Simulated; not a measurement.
# The substitutional impurity Lu_B in BP (F-43m) at charge +1

How does the lattice of BP (F-43m) respond to Lu_B at charge +1, and which states lie at the filling edge? The model is a cell of 54 host atoms with 1 B taken out and 1 Lu put in.

Main program and level: unnamed code; plane-wave PAW DFT, r2SCAN; relaxation and single points of a defect supercell at fixed charge in a uniform background.

### Step 1. Starting point

The cell holds 54 atoms: 26 B, 27 P and 1 Lu. Its edges and angles: a = 9.623 Å, b = 9.623 Å, c = 9.623 Å, α = 60.0°, β = 60.0°, γ = 60.0°. It derives from BP (space group F-43m). Nearest the centre at fractional (0.667, 0.333, 0.667): Lu47 at 0.00 Å, P22 at 1.96 Å, P40 at 1.96 Å, P24 at 1.96 Å, P28 at 1.96 Å, B41 at 3.21 Å, B35 at 3.21 Å, B29 at 3.21 Å. The cell carries charge +1.

As a file:

```xyz
54
Lattice="0.0000 6.8046 6.8046 6.8046 0.0000 6.8046 6.8046 6.8046 0.0000" Properties=species:S:1:pos:R:3 pbc="T T T"
B     0.0000    0.0000    0.0000
P     3.4023    3.4023    3.4023
B     2.2682    2.2682    0.0000
P     5.6705    5.6705    3.4023
B     4.5364    4.5364    0.0000
P     7.9386    7.9386    3.4023
B     2.2682    0.0000    2.2682
P     5.6705    3.4023    5.6705
B     4.5364    2.2682    2.2682
P     7.9386    5.6705    5.6705
B     6.8046    4.5364    2.2682
P    10.2068    7.9386    5.6705
B     4.5364    0.0000    4.5364
P     7.9386    3.4023    7.9386
B     6.8046    2.2682    4.5364
P    10.2068    5.6705    7.9386
B     9.0727    4.5364    4.5364
P    12.4750    7.9386    7.9386
B     0.0000    2.2682    2.2682
P     3.4023    5.6705    5.6705
B     2.2682    4.5364    2.2682
P     5.6705    7.9386    5.6705
B     4.5364    6.8046    2.2682
P     7.9386   10.2068    5.6705
B     2.2682    2.2682    4.5364
P     5.6705    5.6705    7.9386
B     4.5364    4.5364    4.5364
P     7.9386    7.9386    7.9386
B     6.8046    6.8046    4.5364
P    10.2068   10.2068    7.9386
B     4.5364    2.2682    6.8046
P     7.9386    5.6705   10.2068
B     6.8046    4.5364    6.8046
P    10.2068    7.9386   10.2068
B     9.0727    6.8046    6.8046
P    12.4750   10.2068   10.2068
B     0.0000    4.5364    4.5364
P     3.4023    7.9386    7.9386
B     2.2682    6.8046    4.5364
P     5.6705   10.2068    7.9386
B     4.5364    9.0727    4.5364
P     7.9386   12.4750    7.9386
B     2.2682    4.5364    6.8046
P     5.6705    7.9386   10.2068
B     4.5364    6.8046    6.8046
P     7.9386   10.2068   10.2068
Lu    6.8046    9.0727    6.8046
P    10.2068   12.4750   10.2068
B     4.5364    4.5364    9.0727
P     7.9386    7.9386   12.4750
B     6.8046    6.8046    9.0727
P    10.2068   10.2068   12.4750
B     9.0727    9.0727    9.0727
P    12.4750   12.4750   12.4750
```

Known beforehand: the electronic dielectric constant, 9.31, and the static one, 9.42, computed on the host (DFPT, PBEsol, on the r2SCAN cell), and a cell off the functional's own equilibrium shifts the ionic part.

The cell's shortest repeat is 9.6 Å.

The total moment is held at 1 μB.

### Step 2. Geometry, r2SCAN

Each atom starts 0.05 Å or so off its site in a random direction: a symmetric start keeps its symmetry, and would miss off-centre moves and Jahn–Teller distortions. Forces are taken on a 2×2×2 shifted mesh. The cell holds 1 electron fewer than the neutral one, with a uniform background that keeps it neutral on the whole. The electron count is odd, so at least one spin is unpaired; this run locks the moment at 1 μB.

qp1_M1.relax/input.yaml

```yaml
crystal:
  lattice:
    - [0.0, 2.26818541, 2.26818541]
    - [2.26818541, 0.0, 2.26818541]
    - [2.26818541, 2.26818541, 0.0]
  atoms:
    - { symbol: B, position: [0.0, 0.0, 0.0] }
    - { symbol: P, position: [0.75, 0.75, 0.75] }
  supercell: [3, 3, 3]
  defects: [{ substitution: { at: 46, symbol: Lu } }]
total_charge: 1
basis:
  ecutwfc: 500
  xc_grid: 2
hamiltonian:
  xc: r2scan
  pseudopotentials: { kind: paw, paw: { folder: soft_1 } }
kpoints:
  mp_grid: { grid: [2, 2, 2], shift: [0.5, 0.5, 0.5] }
magnetization:
  spin_polarized: true
  initial_magnetization: 1
  spin_locking: { lock_magnetization: hard }
scf:
  occupations: { method: fixed }
  max_iter: 60
output:
  forces: true
  charged_corrections: { epsilon: 9.31, static_epsilon: 9.42 }
relax:
  f_tol: 0.02
  max_steps: 80
  random_displacement: { amplitude: 0.05, seed: 9697 }
checkpoint:
  write: "../qp1_M1.relax.run"
  compress: false
  write_wavefunctions: true
  write_every: 100000
```

Started as:

```console
dft run input.yaml --threads 4 --pin off --max-ram 7536MiB --backend cpu --events-out ev --progress --plain --runs-dir out
```

Numbers of over 12 decimals in the logs are rounded to 6 here.

The log of the run:

```text
[... repeated set-up lines and file paths are left out, and long positions are rounded to six places ...]
Warning: This run holds its total moment fixed (magnetization.spin_locking.lock_magnetization: hard) and mixes its density by anderson or broyden (scf.mixing.algorithm, typed or taken by auto). [...]
Engine: dft, aarch64-unknown-linux-gnu
Pseudopotentials: kind: paw
Pseudopotential: B, paw, valence charge 3, recommended cutoff 500 eV (meta_gga), soft_1/B.paw
Pseudopotential: P, paw, valence charge 5, recommended cutoff 500 eV (meta_gga), soft_1/P.paw
Pseudopotential: Lu, paw, valence charge 25, recommended cutoff 500 eV (meta_gga), soft_1/Lu.paw
Functional definition: r2SCAN
  parameter k0 = 0.174
  parameter k1 = 0.065
  parameter a1 = 4.9479
  exchange = r2scan_x(k0 = k0, k1 = k1, a1 = a1)
  correlation = r2scan_c
Crystal: 54 atoms, lattice volume = 630.129 Å³
Basis set: ecut = 500 eV, 16049 PW (Γ), exchange–correlation on 144×144×144 points (8 copies of the dense FFT grid, shifted against one another)
Bands: 173, of which v1, the nominal top of the filled ones, is band 119 counted from 1 (118 counted from 0)
Symmetry: 1 space group operations
k-points: 4 of 8 (time reversal used)
Non-local potential: B, projectors of the file, l = 0: 2, l = 1: 2, l = 2: 1
Non-local potential: P, projectors of the file, l = 0: 2, l = 1: 2, l = 2: 1
Non-local potential: Lu, projectors of the file, l = 0: 3, l = 1: 2, l = 2: 2, l = 3: 3
PAW form: soft (Blöchl's): semilocal exchange-correlation on the pseudo side does not see the compensation charge
PAW frozen core: B, regenerated for the run's functional (the file was generated under x = pbe(κ = 0.804, μ = 0.219515), c = pbe(β = 0.066725))
PAW frozen core: P, regenerated for the run's functional (the file was generated under x = pbe(κ = 0.804, μ = 0.219515), c = pbe(β = 0.066725))
PAW frozen core: Lu, regenerated for the run's functional (the file was generated under x = pbe(κ = 0.804, μ = 0.219515), c = pbe(β = 0.066725))
PAW one-centre angular grid: B, 302 points (default); XC on 223 of its mesh's 2233 points in the sphere
PAW one-centre angular grid: P, 302 points (default); XC on 160 Gauss nodes
PAW one-centre angular grid: Lu, 974 points (default); XC on 160 Gauss nodes
Initial density: superposition of atomic densities (chi_scale 0.1, normalization cell, long waves kept (reshape's long-wave potential 0.17 eV rms))
Starting moments: Σ|m| = 1 μB on 54 of 54 sites
Initial wavefunctions: pseudopotential atomic-orbital guess
Functional: x = r2scan, c = r2scan; τ floored in thin density (d = 2e-4 eV/Å³)
SCF iter   1: F=—  HF=-39366.336747 eV  |F-HF|=—  |Δ(HF+E_count)|=         —  Δρ=5.49e-2 (↑5.49e-2 ↓5.47e-2)  dr2=2.42e2  dr2_τ=2.58e0  dr2_m=3.85e-3  M=1.000 μB ∫|m|=1.000 μB  β_m=1.20  ethr=3.10e-3  ⟨swp⟩=5.0  Hψ=5560  notcnv=0  defer=416
preconditioner: auto → Resta (q_TF=auto, 2.318 Å⁻¹)  ε∞=4.5  [insulator: Δε(μ)=0.089 eV  Ē_g=11.975 eV  n_scr=136 (ndim 8)  ℏωp=22.4 eV  f_vac=0.000  ε∞_Penn≈4.5]
spin=Collinear: Resta preconditioning applied to the charge; magnetization (m = ρ↑ − ρ↓) channel mixes plain (no charge-response kernel on spin).
SCF iter   2: F=—  HF=-39334.441728 eV  |F-HF|=—  |Δ(HF+E_count)|=    3.19e1  Δρ=3.10e-2 (↑3.10e-2 ↓3.06e-2)  dr2=2.75e1  dr2_τ=6.11e-1  dr2_m=4.64e-3  M=1.000 μB ∫|m|=1.042 μB  β_m=1.20  ethr=3.10e-3  ⟨swp⟩=5.0  Hψ=2923  notcnv=0  defer=419  κ⁻¹=1.0e0(r=1)
SCF iter   3: F=—  HF=-39331.730648 eV  |F-HF|=—  |Δ(HF+E_count)|=    2.71e0  Δρ=2.06e-2 (↑2.06e-2 ↓2.06e-2)  dr2=1.16e1  dr2_τ=3.98e-2  dr2_m=8.16e-4  M=1.000 μB ∫|m|=1.079 μB  β_m=1.20  ethr=3.10e-3  ⟨swp⟩=4.8  Hψ=2450  notcnv=0  defer=417  κ⁻¹=2.6e-2(r=2)
SCF iter   4: F=—  HF=-39330.523635 eV  |F-HF|=—  |Δ(HF+E_count)|=    1.21e0  Δρ=9.34e-3 (↑8.41e-3 ↓9.34e-3)  dr2=2.63e0  dr2_τ=1.50e-2  dr2_m=8.15e-3  M=1.000 μB ∫|m|=1.110 μB  β_m=1.20  ethr=3.10e-3  ⟨swp⟩=3.4  Hψ=2465  notcnv=0  defer=417  κ⁻¹=6.8e-3(r=3)
SCF iter   5: F=—  HF=-39330.431935 eV  |F-HF|=—  |Δ(HF+E_count)|=   9.17e-2  Δρ=4.60e-3 (↑4.60e-3 ↓3.97e-3)  dr2=5.91e-1  dr2_τ=6.35e-3  dr2_m=4.11e-3  M=1.000 μB ∫|m|=1.083 μB  β_m=1.20  ethr=1.11e-3  ⟨swp⟩=2.0  Hψ=1823  notcnv=0  defer=417  κ⁻¹=1.8e-3(r=4)
SCF iter   6: F=—  HF=-39330.431308 eV  |F-HF|=—  |Δ(HF+E_count)|=   6.27e-4  Δρ=2.50e-3 (↑2.15e-3 ↓2.50e-3)  dr2=1.19e-1  dr2_τ=6.95e-4  dr2_m=6.73e-4  M=1.000 μB ∫|m|=1.084 μB  β_m=1.20  ethr=2.49e-4  ⟨swp⟩=3.0  Hψ=1972  notcnv=0  defer=420  κ⁻¹=4.0e-4(r=5)
SCF iter   7: F=—  HF=-39330.428919 eV  |F-HF|=—  |Δ(HF+E_count)|=   2.39e-3  Δρ=1.10e-3 (↑1.10e-3 ↓1.06e-3)  dr2=2.96e-2  dr2_τ=3.13e-4  dr2_m=3.05e-4  M=1.000 μB ∫|m|=1.082 μB  β_m=1.20  ethr=5.01e-5  ⟨swp⟩=3.4  Hψ=2050  notcnv=0  defer=420  κ⁻¹=8.6e-5(r=6)
SCF iter   8: F=—  HF=-39330.429589 eV  |F-HF|=—  |Δ(HF+E_count)|=   6.71e-4  Δρ=4.73e-4 (↑4.41e-4 ↓4.73e-4)  dr2=2.58e-3  dr2_τ=6.88e-5  dr2_m=1.68e-4  M=1.000 μB ∫|m|=1.078 μB  β_m=1.20  ethr=1.25e-5  ⟨swp⟩=3.0  Hψ=2253  notcnv=0  defer=420  κ⁻¹=7.5e-6(r=7)
SCF iter   9: F=—  HF=-39330.430524 eV  |F-HF|=—  |Δ(HF+E_count)|=   9.34e-4  Δρ=2.60e-4 (↑2.55e-4 ↓2.60e-4)  dr2=9.09e-4  dr2_τ=2.15e-5  dr2_m=2.43e-6  M=1.000 μB ∫|m|=1.077 μB  β_m=1.20  ethr=1.09e-6  ⟨swp⟩=2.6  Hψ=2016  notcnv=0  defer=420  κ⁻¹=1.3e-6(r=8)
SCF iter  10: F=—  HF=-39330.431347 eV  |F-HF|=—  |Δ(HF+E_count)|=   8.24e-4  Δρ=1.39e-4 (↑1.30e-4 ↓1.39e-4)  dr2=3.50e-4  dr2_τ=3.91e-6  dr2_m=6.05e-6  M=1.000 μB ∫|m|=1.078 μB  β_m=1.20  ethr=3.84e-7  ⟨swp⟩=2.0  Hψ=2010  notcnv=0  defer=420  κ⁻¹=3.4e-6(r=8)
SCF iter  11: F=—  HF=-39330.431432 eV  |F-HF|=—  |Δ(HF+E_count)|=   8.43e-5  Δρ=1.05e-4 (↑9.22e-5 ↓1.05e-4)  dr2=1.69e-4  dr2_τ=1.38e-6  dr2_m=1.02e-6  M=1.000 μB ∫|m|=1.078 μB  β_m=1.20  ethr=1.48e-7  ⟨swp⟩=2.0  Hψ=1937  notcnv=0  defer=420  κ⁻¹=7.4e-7(r=8)
SCF iter  12: F=—  HF=-39330.431402 eV  |F-HF|=—  |Δ(HF+E_count)|=   2.98e-5  Δρ=2.34e-5 (↑2.08e-5 ↓2.34e-5)  dr2=5.57e-6  dr2_τ=8.04e-8  dr2_m=1.37e-7  M=1.000 μB ∫|m|=1.077 μB  β_m=1.20  ethr=4.22e-9  ⟨swp⟩=4.0  Hψ=5029  notcnv=0  κ⁻¹=2.6e-6(r=8)
SCF iter  13: F=-39330.431401 eV  HF=-39330.431401 eV  |F-HF|=7.97e-7  |Δ(HF+E_count)|=   1.08e-6  Δρ=5.78e-6 (↑5.78e-6 ↓5.74e-6)  dr2=4.53e-7  dr2_τ=9.56e-9  dr2_m=1.30e-8  M=1.000 μB ∫|m|=1.077 μB  ethr=2.35e-9  ⟨swp⟩=4.2  Hψ=3783  notcnv=0
SCF 1 converged in 13 iterations: F = -39330.431401 eV  dr2 = 4.53e-7
  greatest PAW one-centre occupation: 0.998 electrons in one spin orbital (limit 2), on the Lu atom at site 46 (counted from 0), in its partial waves of l = 0
[...]
SCF iter   2: F=—  HF=-39343.261493 eV  |F-HF|=—  |Δ(HF+E_count)|=   8.44e-5  Δρ=4.46e-5 (↑4.46e-5 ↓4.45e-5)  dr2=3.91e-5  dr2_τ=1.23e-7  dr2_m=8.57e-8  M=1.000 μB ∫|m|=1.104 μB  β_m=1.20  ethr=4.22e-8  ⟨swp⟩=2.0  Hψ=2396  notcnv=0  defer=409  κ⁻¹=1.0e0(r=1)
SCF iter   3: F=—  HF=-39343.261251 eV  |F-HF|=—  |Δ(HF+E_count)|=   2.42e-4  Δρ=2.30e-5 (↑2.26e-5 ↓2.30e-5)  dr2=8.27e-6  dr2_τ=3.48e-8  dr2_m=2.64e-9  M=1.000 μB ∫|m|=1.104 μB  β_m=1.20  ethr=1.65e-8  ⟨swp⟩=2.0  Hψ=1950  notcnv=0  defer=396  κ⁻¹=1.4e-1(r=2)
SCF iter   4: F=—  HF=-39343.261251 eV  |F-HF|=—  |Δ(HF+E_count)|=   3.15e-7  Δρ=1.33e-5 (↑1.33e-5 ↓1.32e-5)  dr2=2.26e-6  dr2_τ=1.37e-8  dr2_m=4.52e-9  M=1.000 μB ∫|m|=1.104 μB  β_m=1.20  ethr=3.49e-9  ⟨swp⟩=2.0  Hψ=1958  notcnv=0  defer=403  κ⁻¹=4.3e-3(r=3)
SCF iter   5: F=—  HF=-39343.261251 eV  |F-HF|=—  |Δ(HF+E_count)|=   5.52e-7  Δρ=4.31e-6 (↑4.31e-6 ↓4.09e-6)  dr2=2.63e-7  dr2_τ=1.86e-9  dr2_m=9.69e-10  M=1.000 μB ∫|m|=1.104 μB  β_m=1.20  ethr=9.52e-10  ⟨swp⟩=2.0  Hψ=1958  notcnv=0  defer=406  κ⁻¹=3.6e-4(r=4)
SCF iter   6: F=—  HF=-39343.261251 eV  |F-HF|=—  |Δ(HF+E_count)|=   2.96e-8  Δρ=1.26e-6 (↑1.26e-6 ↓1.24e-6)  dr2=2.35e-8  dr2_τ=3.14e-10  dr2_m=8.80e-10  M=1.000 μB ∫|m|=1.104 μB  β_m=1.20  ethr=4.22e-11  ⟨swp⟩=4.9  Hψ=4265  notcnv=0  κ⁻¹=1.4e-4(r=5)
SCF iter   7: F=-39343.261251 eV  HF=-39343.261251 eV  |F-HF|=2.84e-9  |Δ(HF+E_count)|=   8.05e-9  Δρ=6.50e-7 (↑5.92e-7 ↓6.50e-7)  dr2=7.38e-9  dr2_τ=5.81e-11  dr2_m=1.66e-10  M=1.000 μB ∫|m|=1.104 μB  ethr=9.91e-12  ⟨swp⟩=3.9  Hψ=3330  notcnv=0
SCF 14 converged in 7 iterations: F = -39343.261251 eV  dr2 = 7.38e-9
relax step  14: F+E_penalty+E_count = -39343.26125149 eV  Δ(F+E_penalty+E_count) = -2.362e-5 eV  max|allowed force component| = 5.679e-3 eV/Å  Δτ_max = 0.0021 Å  (7 SCF iters, accepted)
NSCF: frozen V_eff on 4 k-points
the band table was solved once a step of the walk had ended and its energy, with any forces and stress, was formed, with the checks that follow a solve (8044 applications of the Hamiltonian). They found nothing against the state; [...]
iter 1 solved again at ethr=3.12e-12 eV; its pass at ethr=3.10e-3 eV (dr2=7.39e-9 eV) is discarded
SCF iter   1: F=—  HF=-39343.261251 eV  |F-HF|=—  |Δ(HF+E_count)|=         —  Δρ=6.50e-7 (↑5.92e-7 ↓6.50e-7)  dr2=7.39e-9  dr2_τ=5.82e-11  dr2_m=1.67e-10  M=1.000 μB ∫|m|=1.104 μB  β_m=1.20  ethr=3.12e-12  ⟨swp⟩=1.0  Hψ=3840  notcnv=0
SCF iter   2: F=-39343.261251 eV  HF=-39343.261251 eV  |F-HF|=1.83e-9  |Δ(HF+E_count)|=   2.68e-9  Δρ=4.94e-7 (↑4.64e-7 ↓4.94e-7)  dr2=4.50e-9  dr2_τ=2.77e-11  dr2_m=2.99e-11  M=1.000 μB ∫|m|=1.104 μB  ethr=3.12e-12  ⟨swp⟩=3.0  Hψ=2960  notcnv=0
SCF 15 converged in 2 iterations: F = -39343.261251 eV  dr2 = 4.50e-9
NSCF: frozen V_eff on 4 k-points
the band table was solved once a step of the walk had ended and its energy, with any forces and stress, was formed, with the checks that follow a solve (5027 applications of the Hamiltonian). They found nothing against the state; [...]
SCF converged after 2 iterations
Stability not checked: this state was not tested for a lower state beside it, because the mixer in use, unlike msr1, does not test its closes by its own steps (another_mixer; see scf.mixing.algorithm and scf.lower_state_search)
Magnetization: 1.0000 μB (119.0000 up, 118.0000 down)
Absolute magnetization: 1.1081 μB (∫|ρ↑−ρ↓|, with the PAW one-centre terms)
Spin contamination: 0.0034 ħ² per cell (⟨S²⟩ above its minimum at these occupations)
Per-site moments (μB) at R_I (Å): [(0.000265138, 0.805651), (0.019374, 0.792481), (0.000819246, 0.808409), [... 51 left out ...]
Free energy (F): -39343.261251 eV
Harris-Foulkes:  -39343.261251 eV  (|F-HF|=1.83e-9)
Internal energy: -39343.261251 eV  (E = F + TS)
E sigma→0 (E₀):  -39343.261251 eV
Fermi energy:    10.104611 (↑ 10.104611, ↓ 10.000416) eV
--- Per-component energies (eV) ---
  E_band       = 520.671160
  E_kinetic    = 3648.090796
  E_local      = -11045.508411  (includes V_loc(G=0)·N_el)
  E_nonlocal   = 1714.697114
  E_hartree    = 4617.311658
  E_xc         = -2916.381400
  E_vxc        = -3190.709452  (∫ρ·V_xc dr)
  E_paw        = -24780.765890  (= ΣΔE_a)
  E_vpaw       = 11.597378  (= ΣTr[D̂ρ^β])
  E_aug_tail   = -0.000004  (compensation charges beyond the density's cutoff)
  E_vtau       = 147.880437  (kinetic-family band-sum trace: ∫τ·v_τ [+ j·A + Jᵃ·Aᵃ] dr)
  E_ewald      = -10578.445980
  E_core_change = -2.259134  (= ΣΔE_core)
  E_smearing   = -0.000000  (= −TS)
  E_closure    = -0.000000  (closes the sum)
  E_deformation_potential = 16.967161  (in the stress; not in F)
  Σ components = -39343.261251   (vs F -39343.261251, Δ=0.00e0)
--- Forces (eV/Å), atoms counted from 1 ---
  atom   1  B      0.00178433     0.00017864    -0.00006046
  atom   2  P      0.00133892     0.00098451     0.00049945
  [... 19 atoms left out ...]
  atom  22  P     -0.00103545    -0.00251539    -0.00163123
  [... 1 atom left out ...]
  atom  24  P     -0.00134706     0.00142581     0.00084699
  atom  25  B      0.00075757     0.00065017    -0.00011056
  [... 2 atoms left out ...]
  atom  28  P     -0.00010606    -0.00054661     0.00112273
  atom  29  B      0.00161252    -0.00025340    -0.00050371
  [... 5 atoms left out ...]
  atom  35  B     -0.00064735     0.00024999    -0.00180723
  [... 4 atoms left out ...]
  atom  40  P      0.00014115    -0.00163035    -0.00045893
  atom  41  B      0.00012261     0.00083772    -0.00037230
  [... 3 atoms left out ...]
  atom  45  B     -0.00155553    -0.00122127     0.00149910
  [... 1 atom left out ...]
  atom  47  Lu     0.00027834     0.00115817     0.00200077
  [... 7 atoms left out ...]
  max |Σ_I F_I| component: 4.62e-3 eV/Å
--- Charged-cell corrections in eV (Makov–Payne, q = +1.000 e, ε = 9.420) ---
  F (periodic)     = -39343.261251  (uncorrected; the corrections below are reported, never added to it)
  E_corr1          = +0.257494  (monopole, q²α_M/2εL)
  F Makov-Payne    = -39343.003757  (F + E_corr1; no measured alignment; for a localised charge, not one spread in a band: unchecked)
  no potential alignment in this run, which stands beside a crystal: run the host's input off dft write-host-input, and read the two finished runs by dft place-levels (neither reads a slab, a wire or a sheet, whose cell leaves a vacuum)
--- Band table (eV; the first three rows and the last of 8) ---
  k-point 0 ↑: bands = ["-46.9929", "-17.4309", "-17.4066", "-17.1302", [... 165 left out ...] "16.2143", "16.2223", "16.2759", "16.4567"]
  k-point 1 ↑: bands = ["-46.9929", "-17.4309", "-17.4066", "-17.1302", [... 165 left out ...] "16.1127", "16.1551", "16.2269", "16.2458"]
  [... further k-points left out ...]
--- Relaxed structure (14 steps of the walk, 12 accepted, 0 SCFs on fresh bases) ---
  F+E_penalty+E_count = -39343.26125149 eV   max|allowed force component| = 5.679e-3 eV/Å
  atoms:
    - { symbol: B, position: [-0.000421, -0.004805, 0.001233] }
    - { symbol: P, position: [0.248508, 0.249303, 0.249485] }
    [... 19 atoms left out ...]
    - { symbol: P, position: [0.589117, 0.254054, 0.589170] }
    [... 1 atom left out ...]
    - { symbol: P, position: [0.556504, 0.221603, 0.978198] }
    - { symbol: B, position: [0.321785, 0.332711, 0.005143] }
    [... 2 atoms left out ...]
    - { symbol: P, position: [0.552652, 0.649895, 0.557105] }
    - { symbol: B, position: [0.339202, 0.331019, 0.667459] }
    [... 5 atoms left out ...]
    - { symbol: B, position: [0.320764, 0.667868, 0.670584] }
    [... 4 atoms left out ...]
    - { symbol: P, position: [0.985220, 0.217611, 0.556988] }
    - { symbol: B, position: [0.666005, 0.004150, 0.667469] }
    [... 3 atoms left out ...]
    - { symbol: B, position: [0.665931, 0.330960, 0.339639] }
    [... 1 atom left out ...]
    - { symbol: Lu, position: [0.706368, 0.371117, 0.700567] }
    [... 7 atoms left out ...]
```

It took 16 min on 4 threads of Arm Neoverse V1, shared host; peak memory 3.8 GiB.

Relaxation path:

| step | energy less that of the first step (eV) | largest force component (eV/Å) |
| --- | --- | --- |
| 1 | 0.0000 | 9.2510 |
| 2 | -8.4632 | 4.7357 |
| 3 | -11.8943 | 1.2522 |
| 4 | -12.3072 | 0.8390 |
| 5 | -12.5546 | 0.5978 |
| 6 | -12.7036 | 0.4556 |
| 7 | -12.7342 | 0.3804 |
| 8 | -12.8119 | 0.2582 |
| 9 | -12.7754 | 0.5602 |
| 10 | -12.8282 | 0.0679 |
| 11 | -12.8294 | 0.0385 |
| 12 | -12.8275 | 0.1224 |
| 13 | -12.8298 | 0.0091 |
| 14 | -12.8299 | 0.0057 |

Relaxation steps 9, 12 were tried and not accepted.

The atoms that moved most (Å, from the sites as typed, ahead of the random displacement, the mean shift of all atoms taken out):

| atom | dx | dy | dz | length |
| --- | --- | --- | --- | --- |
| Lu47 | 0.486 | 0.488 | 0.535 | 0.872 |
| P40 | -0.401 | 0.274 | 0.253 | 0.548 |
| P28 | 0.273 | -0.400 | 0.252 | 0.546 |
| P24 | 0.224 | 0.223 | -0.368 | 0.485 |
| P22 | 0.066 | 0.066 | 0.074 | 0.119 |
| B35 | 0.033 | -0.072 | -0.070 | 0.106 |
| B5 | -0.072 | 0.033 | -0.070 | 0.106 |
| B25 | 0.029 | -0.057 | -0.075 | 0.099 |

The largest force component ends at 0.0057 eV/Å, within the tolerance of 0.02 eV/Å. The energy fell by 12.83 eV, counted from the randomly displaced start.

Neighbours of Lu47 at the end:

| atom | distance (Å) |
| --- | --- |
| P28 | 2.379 |
| P40 | 2.379 |
| P24 | 2.380 |
| B11 | 2.607 |
| B53 | 2.608 |
| B43 | 2.633 |
| P22 | 2.717 |
| P46 | 2.989 |
| P42 | 3.027 |
| P30 | 3.028 |

[end of part 1 of 2]

[Logs are printed without paths, hosts, clocks, repeated set-up lines and the standing remarks that a program may print on its own settings, such as how far it seeks lower states.]

[Hosts, paths, dates, database ids (printed as entryN), source tags and the programs' standing remarks are cut or masked in the printed files.]

[A defect's name tells the site on which it was built; relaxed atoms can leave that site.]

[For some hosts the program warned that the k-mesh of the response run may be too coarse for force constants and the static dielectric constant; such warnings are not shown here.]
